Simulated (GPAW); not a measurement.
ScHO2 (R-3m), O K edge of atom 2, with 1 H at 1.22 Å and 3 Sc at 2.14 Å (distorted tetrahedral, site symmetry 3m). Method: GPAW, LDA, full core hole (charged cell), 28-atom cell with 6.7 Å between holes, 3×3×3 k points, dipole transitions, Gaussian full width 0.9 eV up to 4 eV, rising linearly to 3.5 eV at 25 eV.

```
Sc O H
1.0
     1.61659    0.93334    4.53092
    -1.61659    0.93334    4.53092
     0.00000   -1.86668    4.53092
Sc O H
1 2 1
Direct
  0.00000 0.00000 0.00000
  0.41030 0.41030 0.41030
  0.58970 0.58970 0.58970
  0.50000 0.50000 0.50000
```

Energy from the lowest empty level; a common scale on which the isotropic spectrum has a mean of 1 over the first 20 eV.

| E (eV) | curve 1 | curve 2 |
| --- | --- | --- |
| -2.0 | 0.00 | 0.00 |
| -1.4 | 0.00 | 0.00 |
| -0.8 | 0.06 | 0.02 |
| -0.2 | 0.84 | 0.36 |
| 0.4 | 1.35 | 1.36 |
| 1.0 | 0.81 | 1.47 |
| 1.6 | 0.69 | 0.63 |
| 2.2 | 0.46 | 0.65 |
| 2.8 | 1.19 | 2.32 |
| 3.4 | 1.48 | 2.00 |
| 4.0 | 0.70 | 0.71 |
| 4.6 | 0.75 | 0.62 |
| 5.2 | 1.17 | 1.15 |
| 5.8 | 1.26 | 1.42 |
| 6.4 | 1.05 | 1.19 |
| 7.0 | 1.44 | 1.02 |
| 7.6 | 2.66 | 0.94 |
| 8.2 | 4.07 | 0.83 |
| 8.8 | 4.32 | 0.79 |
| 9.4 | 3.18 | 0.82 |
| 10.0 | 2.08 | 0.89 |
| 10.6 | 1.48 | 1.00 |
| 11.2 | 1.13 | 1.08 |
| 11.8 | 0.88 | 1.03 |
| 12.4 | 0.68 | 0.83 |
| 13.0 | 0.53 | 0.67 |
| 13.6 | 0.47 | 0.64 |
| 14.2 | 0.47 | 0.72 |
| 14.8 | 0.51 | 0.80 |
| 15.4 | 0.54 | 0.83 |
| 16.0 | 0.55 | 0.77 |
| 16.6 | 0.52 | 0.63 |
| 17.2 | 0.49 | 0.48 |
| 17.8 | 0.46 | 0.41 |
| 18.4 | 0.44 | 0.44 |
| 19.0 | 0.42 | 0.53 |
| 19.6 | 0.41 | 0.63 |
| 20.2 | 0.42 | 0.69 |
| 20.8 | 0.43 | 0.71 |
| 21.4 | 0.43 | 0.71 |
| 22.0 | 0.43 | 0.71 |
| 22.6 | 0.42 | 0.72 |
| 23.2 | 0.41 | 0.75 |
| 23.8 | 0.40 | 0.80 |
| 24.4 | 0.40 | 0.86 |
| 25.0 | 0.41 | 0.95 |
| 25.6 | 0.43 | 1.04 |
| 26.2 | 0.46 | 1.14 |
| 26.8 | 0.49 | 1.23 |
| 27.4 | 0.52 | 1.27 |
| 28.0 | 0.56 | 1.27 |
| 28.6 | 0.60 | 1.22 |
| 29.2 | 0.66 | 1.13 |
| 29.8 | 0.75 | 1.01 |
| 30.4 | 0.84 | 0.89 |
| 31.0 | 0.92 | 0.78 |
| 31.6 | 0.98 | 0.69 |

**Question.** The curves are for the electric vector along different Cartesian axes of the cell as given, averaged over the symmetry-equivalent atoms. Which is which?

Curve 1: along z (c), main maxima 0.2 eV (1.43), 3.2 eV (1.57) and 8.6 eV (4.44). Curve 2: along x (⊥ c) (the other in-plane axis gives the same curve within 3 %), main maxima 0.7 eV (1.62), 3.0 eV (2.60) and 5.7 eV (1.43). A K edge sees empty p states; the first features are O p mixed into the empty d states of the Sc neighbours, and the broad ones above probably into the cations' higher empty bands. Each direction probes the empty orbitals that point along it. The mesh is coarse (0.32 Å⁻¹ between points), so small maxima may be mesh ripples. The structure is a computed Materials Project entry and may be a hypothetical form.

What the underlying runs cost (GPAW, LDA, ScHO2, cutoff 500 eV), all on 4 MPI ranks of Intel Xeon Platinum 8259CL at 2.50GHz (Skylake/Cascade Lake), shared host:

| run | atoms | k-mesh | spectrum's k-mesh | empty bands | core hole | wall time |
| --- | --- | --- | --- | --- | --- | --- |
| SCF | 4 | 9×9×9 | – | – | – | 2.1 min |
| core-level spectrum | 28 | 3×3×3 | 3×3×3 | 208 | FCH | 17 min |

[Banner, clock and machine lines of the logs are left out without a mark of their own.]

[Logs are printed without paths, hosts, clocks, repeated set-up lines and the standing remarks that a program may print on its own settings, such as how far it seeks lower states.]

[Hosts, paths, dates, database ids (printed as entryN), source tags and the programs' standing remarks are cut or masked in the printed files.]

[Lists of maxima count a maximum above −3 eV only where it reaches 4 % of the highest in the window and stands out from its surroundings by 2 % of it (1.5 % where it reaches 55 %); shoulders and weaker maxima are passed over, and of the rest the first, up to two pre-edge ones and the few strongest are named.]
